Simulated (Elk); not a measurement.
# SrTiO3 (Tausonite): optical spectra by all-electron TDDFT kernels and BSE

Wanted: ε₂ and ε(0) of SrTiO3 (Tausonite) at five levels, with cost.

Program: Elk 11.2.3 (patched build). Level of theory: PBE with a scissors shift, linear response and BSE, all-electron APW+lo. Results are calculated unless marked as measured.

**1. Starting point**

The structure is cubic, space group Pm-3m (No. 221). Conventional cell: a = 3.905 Å, b = 3.905 Å, c = 3.905 Å, α = 90.00°, β = 90.00°, γ = 90.00°. Nearest to Sr lie 12 O at 2.76 Å. Nearest to Ti lie 6 O at 1.95 Å. Nearest to O lie 2 Ti at 1.95 Å and 4 Sr at 2.76 Å. Farther neighbours and most contacts between anions are not listed.

The cell and positions come from the Crystallography Open Database and are kept as given unless a step says otherwise.

**2. Ground state**

elk.in reads:

```
tasks
  0

xctype
  20

rgkmax
  8.5

gmaxvr
  18.0

lmaxapw
  10

lmaxo
  8

nxlo
  2

lorbcnd
  .true.

autolinengy
  .true.

tshift
  .false.

ngridk
  6 6 6

swidth
  0.0005

maxscl
  80

sppath
  './'

avec
  7.3799096400 0.0000000000 0.0000000000
  0.0000000000 7.3799096400 0.0000000000
  0.0000000000 0.0000000000 7.3799096400

atoms
  3
  'Sr.in'
  1
  0.5000000000 0.5000000000 0.5000000000
  'Ti.in'
  1
  0.0000000000 0.0000000000 0.0000000000
  'O.in'
  3
  0.5000000000 0.0000000000 0.0000000000
  0.0000000000 0.5000000000 0.0000000000
  0.0000000000 0.0000000000 0.5000000000
```

Started as:

```sh
$ OMP_NUM_THREADS=4 elk > log
```

Numbers of over 12 decimals in the logs are rounded to 6 here.

What it wrote:

```text
┌─────────────────────────┐
│ Elk code version 11.2.3 │
└─────────────────────────┘

All units are atomic (Hartree, Bohr, etc.)

┌─────────────────────────────────────────────────┐
│ Ground-state run starting from atomic densities │
└─────────────────────────────────────────────────┘

Lattice vectors :
   7.379909640       0.000000000       0.000000000
   0.000000000       7.379909640       0.000000000
   0.000000000       0.000000000       7.379909640

Reciprocal lattice vectors :
  0.8513905473       0.000000000       0.000000000
   0.000000000      0.8513905473       0.000000000
   0.000000000       0.000000000      0.8513905473

Unit cell volume      :    401.9325080
Brillouin zone volume :   0.6171439446

Muffin-tin inner radius fraction :   0.1000000000E-01

Nuclei treated as point charges

Species : 1 (Sr)
 parameters loaded from : Sr.in
 name : strontium
 nuclear charge    :   -38.00000000
 electronic charge :    38.00000000
 atomic mass :    159721.4892
 muffin-tin radius :    2.600000000
 number of radial points in muffin-tin :   1193
 inner part over the whole radius :   0.9909106339E-02
 number on inner part of muffin-tin    :    847
 approximate nuclear radius :   0.8067967193E-04
 number of mesh points to nuclear radius :    415
 atomic positions (lattice), magnetic fields (Cartesian) :
  1 :   0.50000000  0.50000000  0.50000000    0.00000000  0.00000000  0.00000000

Species : 2 (Ti)
 parameters loaded from : Ti.in
 name : titanium
 nuclear charge    :   -22.00000000
 electronic charge :    22.00000000
 atomic mass :    87256.20317
 muffin-tin radius :    2.079974183
 number of radial points in muffin-tin :    993
 inner part over the whole radius :   0.9944280988E-02
 number on inner part of muffin-tin    :    696
 approximate nuclear radius :   0.6805665174E-04
 number of mesh points to nuclear radius :    328
 atomic positions (lattice), magnetic fields (Cartesian) :
  1 :   0.00000000  0.00000000  0.00000000    0.00000000  0.00000000  0.00000000

Species : 3 (O)
 parameters loaded from : O.in
 name : oxygen
 nuclear charge    :   -8.000000000
 electronic charge :    8.000000000
 atomic mass :    29165.12205
 muffin-tin radius :    1.559980637
 number of radial points in muffin-tin :    593
 inner part over the whole radius :   0.9912499001E-02
 number on inner part of muffin-tin    :    406
 approximate nuclear radius :   0.5115538663E-04
 number of mesh points to nuclear radius :    175
 atomic positions (lattice), magnetic fields (Cartesian) :
  1 :   0.50000000  0.00000000  0.00000000    0.00000000  0.00000000  0.00000000
  2 :   0.00000000  0.50000000  0.00000000    0.00000000  0.00000000  0.00000000
  3 :   0.00000000  0.00000000  0.50000000    0.00000000  0.00000000  0.00000000

Total number of atoms per unit cell :    5
Total muffin-tin volume :    159.0207215
[...]
Coulomb                     :     -8450.4945676561
 Coulomb potential           :     -6619.2257175806
 nuclear-nuclear             :     -592.37985850864
 electron-nuclear            :     -9109.3400623202
 Hartree                     :      1251.2253531728
 Madelung                    :     -5140.8817088658
 xc potential                :     -231.91533646823
 exchange                    :     -170.06150357642
 correlation                 :     -3.671744
 electron entropic           :    -0.10908047784289E-11
 total energy                :     -4260.8070146016

Difference between fixed linearisation and Fermi energies (dlefe) :  -0.1534107750

Density of states at Fermi energy :   0.2001314784E-06
 (states/Hartree/unit cell)

Estimated indirect band gap :   0.2190539704
 from k-point 20 to k-point 1
Estimated direct band gap   :   0.2322712240
 at k-point 1

Charges :
 core                        :    44.00000000
 valence                     :    40.00000000
 interstitial                :    6.487523386
 muffin-tins (core leakage)
  species : 1 (Sr)
   atom 1                    :    35.80303865     (  0.2933814886E-04)
  species : 2 (Ti)
   atom 1                    :    18.87729548     ( -0.1898111091E-06)
  species : 3 (O)
   atom 1                    :    7.610714161     ( -0.9253301902E-07)
[...]
total in muffin-tins        :    77.51247661
 total calculated charge     :    83.99965038
 total charge                :    84.00000000
 error                       :   0.3496218509E-03

[... loops left out ...]

┌──────────────────┐
│ Loop number : 18 │
└──────────────────┘

Energies :
 Fermi                       :     0.271617
 sum of occupied eigenvalues :     -2476.0196831704
 electron kinetic            :      4363.0310542867
 core electron kinetic       :      4196.4126292951
 Coulomb                     :     -8449.6150190090
 Coulomb potential           :     -6614.1210371732
 nuclear-nuclear             :     -592.37985850864
 electron-nuclear            :     -9112.1962447304
 Hartree                     :      1254.9610842301
 Madelung                    :     -5142.5545004224
 xc potential                :     -224.92970028396
 exchange                    :     -169.52442331297
 correlation                 :     -3.693620
 electron entropic           :    -0.10654695535985E-11
 total energy                :     -4259.8020076433

Difference between fixed linearisation and Fermi energies (dlefe) :  -0.9840907228E-01

Density of states at Fermi energy :   0.2001450558E-06
 (states/Hartree/unit cell)

Estimated indirect band gap :   0.6923156933E-01
 from k-point 20 to k-point 1
Estimated direct band gap   :   0.8219120046E-01
 at k-point 1

Charges :
 core                        :    44.00000000
 valence                     :    40.00000000
 interstitial                :    7.098976860
 muffin-tins (core leakage)
  species : 1 (Sr)
[...]
species : 2 (Ti)
[...]
species : 3 (O)
[...]
atom 2                    :    7.075599725     ( -0.8653752825E-07)
   atom 3                    :    7.075599725     ( -0.8653752825E-07)
 total in muffin-tins        :    76.90102314
 total calculated charge     :    83.99969246
 total charge                :    84.00000000
 error                       :   0.3075449687E-03

┌──────────────────────────────┐
│ Self-consistent loop stopped │
└──────────────────────────────┘

Wrote STATE.OUT
```

Wall time 64 s (4 threads of Arm Neoverse V1, shared host); peak memory 0.4 GiB; 3.9 min of CPU time.

Gap 1.88 eV, least direct gap 2.24 eV on this mesh.

**3. TB09 potential**

The TB09 potential is fitted to give wider gaps than a GGA at the cost of a density functional; the difference of the two least direct gaps sets the scissors shift.

Changes to elk.in since step 2:

```diff
@@ -4,3 +4,3 @@
 xctype
-  20
+  100 208 12
 
@@ -18,9 +18,3 @@
 
-nxlo
-  2
-
 lorbcnd
-  .true.
-
-autolinengy
   .true.
@@ -37,3 +31,12 @@
 maxscl
-  80
+  35
+
+mixtype
+  3
+
+epspot
+  1.e-5
+
+epsengy
+  1.0
```

Started as:

```sh
$ OMP_NUM_THREADS=4 elk > log
```

What it wrote:

```text
┌─────────────────────────┐
│ Elk code version 11.2.3 │
└─────────────────────────┘

All units are atomic (Hartree, Bohr, etc.)

┌─────────────────────────────────────────────────┐
│ Ground-state run starting from atomic densities │
└─────────────────────────────────────────────────┘

Lattice vectors :
   7.379909640       0.000000000       0.000000000
   0.000000000       7.379909640       0.000000000
   0.000000000       0.000000000       7.379909640

Reciprocal lattice vectors :
  0.8513905473       0.000000000       0.000000000
[...]
muffin-tins (core leakage)
  species : 1 (Sr)
[...]
species : 2 (Ti)
[...]
species : 3 (O)
[...]
atom 2                    :    7.215728470     ( -0.1147778672E-06)
   atom 3                    :    7.215728470     ( -0.1147778672E-06)
 total in muffin-tins        :    77.21941373
 total calculated charge     :    83.99964206
 total charge                :    84.00000000
 error                       :   0.3579391173E-03

Tran-Blaha '09 constant c :    1.405388118

┌──────────────────────────────┐
│ Self-consistent loop stopped │
└──────────────────────────────┘

Wrote STATE.OUT
[key lines of the parts left out:]
total energy                :     -4085.8650462793
```

Elapsed: 3 min, on 4 threads; peak memory 0.41 GiB.

Gap 2.66 eV, least direct gap 3.07 eV on this mesh. The potential's own target was not met, but the gap had settled. The shift taken is 0.830 eV.

**4. Shifted mesh for spectra**

Spectra converge faster on a mesh shifted off the symmetry points, so the states are solved again there.

Changes to elk.in since step 3:

```diff
@@ -4,3 +4,3 @@
 xctype
-  100 208 12
+  20
 
@@ -18,3 +18,9 @@
 
+nxlo
+  2
+
 lorbcnd
+  .true.
+
+autolinengy
   .true.
@@ -25,3 +31,3 @@
 ngridk
-  6 6 6
+  4 4 4
 
@@ -31,12 +37,9 @@
 maxscl
-  35
+  80
 
-mixtype
-  3
+vkloff
+  0.05 0.15 0.25
 
-epspot
-  1.e-5
-
-epsengy
-  1.0
+nempty
+  10
```

Started as:

```sh
$ OMP_NUM_THREADS=4 elk > log
```

What it wrote:

```text
┌─────────────────────────┐
│ Elk code version 11.2.3 │
└─────────────────────────┘

All units are atomic (Hartree, Bohr, etc.)

┌─────────────────────────────────────────────────┐
│ Ground-state run starting from atomic densities │
└─────────────────────────────────────────────────┘

Lattice vectors :
   7.379909640       0.000000000       0.000000000
   0.000000000       7.379909640       0.000000000
   0.000000000       0.000000000       7.379909640

Reciprocal lattice vectors :
  0.8513905473       0.000000000       0.000000000
[...]
interstitial                :    7.099339748
 muffin-tins (core leakage)
  species : 1 (Sr)
[...]
species : 2 (Ti)
[...]
species : 3 (O)
[...]
atom 2                    :    7.075845310     ( -0.8653137895E-07)
   atom 3                    :    7.075845310     ( -0.8653137895E-07)
 total in muffin-tins        :    76.90066025
 total calculated charge     :    83.99967982
 total charge                :    84.00000000
 error                       :   0.3201800904E-03

┌──────────────────────────────┐
│ Self-consistent loop stopped │
└──────────────────────────────┘

Wrote STATE.OUT
[key lines of the parts left out:]
total energy                :     -4259.8017391442
```

Wall time 3.1 min (4 threads); peak memory 0.51 GiB; 12 min of CPU time.

Gap 1.94 eV, least direct gap 2.32 eV on this mesh.

**5. Independent particles**

The simplest spectrum: a sum over transitions, no local fields.

Changes to elk.in since step 4:

```diff
@@ -1,3 +1,4 @@
 tasks
-  0
+  120
+  121
 
@@ -33,8 +34,2 @@
 
-swidth
-  0.0005
-
-maxscl
-  80
-
 vkloff
@@ -44,2 +39,20 @@
   10
+
+swidth
+  0.00551
+
+scissor
+  0.03051
+
+gmaxrf
+  2.5
+
+wplot
+  241 100 0
+  0.0 0.4434
+
+optcomp
+  1 1
+  2 2
+  3 3
```

Started as:

```sh
$ OMP_NUM_THREADS=4 elk > log
```

What it wrote:

```text
┌─────────────────────────────────┐
│ Elk code version 11.2.3 started │
└─────────────────────────────────┘

Info(readinput): the functional depends on the density's gradient
 muffin-tin radial points multiplied by    2.00000
 (not where nrmtscf is given)

┌────────────────────┐
│ Current task : 120 │
└────────────────────┘
Info(checkmt): changed muffin-tin radius of species 2 (Ti) from   2.4000 to   2.0800
Info(checkmt): changed muffin-tin radius of species 3 (O) from   1.8000 to   1.5600

Info(genpmat): 1 of 64 k-points
Info(genpmat): 2 of 64 k-points
[... further progress lines ...]

Info(writepmat):
 momentum matrix elements written to file PMAT.OUT

┌────────────────────┐
│ Current task : 121 │
└────────────────────┘
Info(dielectric): 1 of 64 k-points
Info(dielectric): 4 of 64 k-points
[... further progress lines ...]

Info(dielectric):
 dielectric tensor written to EPSILON_ij.OUT
 optical conductivity written to SIGMA_ij.OUT
 for components
  i = 1, j = 1
  i = 2, j = 2
  i = 3, j = 3

┌──────────────────┐
│ Elk code stopped │
└──────────────────┘
```

The job ended after 6 s (4 threads; peak memory 0.27 GiB; 23 s of CPU time).

ε(0) = 5.80, tallest peak 9.26 at 5.01 eV.

**6. RPA with local fields**

Local fields come in through the Hartree kernel.

Changes to elk.in since step 5:

```diff
@@ -1,4 +1,3 @@
 tasks
-  120
-  121
+  320
 
@@ -47,3 +46,3 @@
 gmaxrf
-  2.5
+  1.5
 
@@ -57,2 +56,5 @@
   3 3
+
+fxctype
+  1
```

Started as:

```sh
$ OMP_NUM_THREADS=4 elk > log
```

What it wrote:

```text
┌─────────────────────────────────┐
│ Elk code version 11.2.3 started │
└─────────────────────────────────┘

Info(readinput): the functional depends on the density's gradient
 muffin-tin radial points multiplied by    2.00000
 (not where nrmtscf is given)

┌────────────────────┐
│ Current task : 320 │
└────────────────────┘
Info(checkmt): changed muffin-tin radius of species 2 (Ti) from   2.4000 to   2.0800
Info(checkmt): changed muffin-tin radius of species 3 (O) from   1.8000 to   1.5600
Info(tddftlr): 1 of 64 k-points
Info(tddftlr): 2 of 64 k-points
[... further progress lines ...]

Info(tddftlr):
 Dielectric tensor written to EPSILON_TDDFT_ij.OUT
 Inverse written to EPSINV_TDDFT_ij.OUT
 Macroscopic part written to EPSM_TDDFT_ij.OUT
 for components
  i = 1, j = 1
  i = 2, j = 2
  i = 3, j = 3

 Faraday angle parameters Δδ and Δβ written to FARADAY.OUT
 MOKE Kerr angle written to KERR_TDDFT.OUT
 Magnetic linear dichroism (MLD) spectrum written to MLD.OUT

 Note that the q-vector is zero and therefore the head of the
 tensor is a 3 × 3 matrix and the wings are 3 × ngrf matrices

┌──────────────────┐
│ Elk code stopped │
└──────────────────┘
```

Run time: 43 s. Hardware: 4 threads; peak memory 0.31 GiB.

ε(0) = 5.67, tallest peak 8.93 at 5.06 eV.

**7. Bootstrap kernel**

The bootstrap kernel is long-ranged and tied to the screening, and can bind an exciton.

Changes to elk.in since step 6:

```diff
@@ -58,3 +58,3 @@
 fxctype
-  1
+  210
```

Started as:

```sh
$ OMP_NUM_THREADS=4 elk > log
```

What it wrote:

```text
┌─────────────────────────────────┐
│ Elk code version 11.2.3 started │
└─────────────────────────────────┘

Info(readinput): the functional depends on the density's gradient
 muffin-tin radial points multiplied by    2.00000
 (not where nrmtscf is given)

┌────────────────────┐
│ Current task : 320 │
└────────────────────┘
Info(checkmt): changed muffin-tin radius of species 2 (Ti) from   2.4000 to   2.0800
Info(checkmt): changed muffin-tin radius of species 3 (O) from   1.8000 to   1.5600
Info(tddftlr): 1 of 64 k-points
Info(tddftlr): 2 of 64 k-points
[... further progress lines ...]
Info(tddftlr): done 10 bootstrap iterations
 head of matrix v⁻¹⸍² f_xc v⁻¹⸍² :   0.1502713487
  multiplied by -4π gives α :   -1.888365460

Info(tddftlr):
 Dielectric tensor written to EPSILON_TDDFT_ij.OUT
 Inverse written to EPSINV_TDDFT_ij.OUT
 Macroscopic part written to EPSM_TDDFT_ij.OUT
 for components
  i = 1, j = 1
  i = 2, j = 2
  i = 3, j = 3

 Faraday angle parameters Δδ and Δβ written to FARADAY.OUT
 MOKE Kerr angle written to KERR_TDDFT.OUT
 Magnetic linear dichroism (MLD) spectrum written to MLD.OUT

 Note that the q-vector is zero and therefore the head of the
 tensor is a 3 × 3 matrix and the wings are 3 × ngrf matrices

┌──────────────────┐
│ Elk code stopped │
└──────────────────┘
```

Wall time 43 s (4 threads); peak memory 0.31 GiB; 2.7 min of CPU time.

ε(0) = 6.47, tallest peak 12.4 at 4.91 eV.

**8. Adiabatic LDA kernel**

A local kernel lacks the 1/q² term that binds excitons in a solid.

Changes to elk.in since step 7:

```diff
@@ -58,3 +58,3 @@
 fxctype
-  210
+  3
```

Started as:

```sh
$ OMP_NUM_THREADS=4 elk > log
```

What it wrote:

```text
┌─────────────────────────────────┐
│ Elk code version 11.2.3 started │
└─────────────────────────────────┘

Info(readinput): the functional depends on the density's gradient
 muffin-tin radial points multiplied by    2.00000
 (not where nrmtscf is given)

┌────────────────────┐
│ Current task : 320 │
└────────────────────┘
Info(checkmt): changed muffin-tin radius of species 2 (Ti) from   2.4000 to   2.0800
Info(checkmt): changed muffin-tin radius of species 3 (O) from   1.8000 to   1.5600
Info(tddftlr): 1 of 64 k-points
Info(tddftlr): 2 of 64 k-points
[... further progress lines ...]

Info(tddftlr):
 Dielectric tensor written to EPSILON_TDDFT_ij.OUT
 Inverse written to EPSINV_TDDFT_ij.OUT
 Macroscopic part written to EPSM_TDDFT_ij.OUT
 for components
  i = 1, j = 1
  i = 2, j = 2
  i = 3, j = 3

 Faraday angle parameters Δδ and Δβ written to FARADAY.OUT
 MOKE Kerr angle written to KERR_TDDFT.OUT
 Magnetic linear dichroism (MLD) spectrum written to MLD.OUT

 Note that the q-vector is zero and therefore the head of the
 tensor is a 3 × 3 matrix and the wings are 3 × ngrf matrices

┌──────────────────┐
│ Elk code stopped │
└──────────────────┘
```

The job ended after 46 s (4 threads; peak memory 0.31 GiB; 2.8 min of CPU time).

ε(0) = 5.73, tallest peak 9.00 at 5.06 eV.

**9. Inverse dielectric matrix**

The static inverse dielectric matrix screens the electron-hole attraction in the next steps.

Changes to elk.in since step 8:

```diff
@@ -1,3 +1,3 @@
 tasks
-  320
+  180
 
@@ -46,3 +46,3 @@
 gmaxrf
-  1.5
+  2.5
 
@@ -56,5 +56,2 @@
   3 3
-
-fxctype
-  3
```

Started as:

```sh
$ OMP_NUM_THREADS=4 elk > log
```

What it wrote:

```text
┌─────────────────────────────────┐
│ Elk code version 11.2.3 started │
└─────────────────────────────────┘

Info(readinput): the functional depends on the density's gradient
 muffin-tin radial points multiplied by    2.00000
 (not where nrmtscf is given)

┌────────────────────┐
│ Current task : 180 │
└────────────────────┘
Info(checkmt): changed muffin-tin radius of species 2 (Ti) from   2.4000 to   2.0800
Info(checkmt): changed muffin-tin radius of species 3 (O) from   1.8000 to   1.5600

Info(epsinv): 1 of 10 q-points
Info(epsinv): 2 of 10 q-points
[... further progress lines ...]

Info(writeepsinv):
 inverse RPA dielectric function, ϵ⁻¹(G,G',q,w), written to EPSINV.OUT

┌──────────────────┐
│ Elk code stopped │
└──────────────────┘
```

The job ended after 14 min (4 threads; peak memory 0.31 GiB).

[end of part 1 of 2]

[Paths, hosts, dates, memory and timing lines, banners, echoed tables and standing remarks are left out of the program output.]

[Logs are printed without paths, hosts, clocks, repeated set-up lines and the standing remarks that a program may print on its own settings, such as how far it seeks lower states.]

[Runs of the session that timed out or met a known fault of the program may be left out.]

[Hosts, paths, dates, database ids (printed as entryN), source tags and the programs' standing remarks are cut or masked in the printed files.]
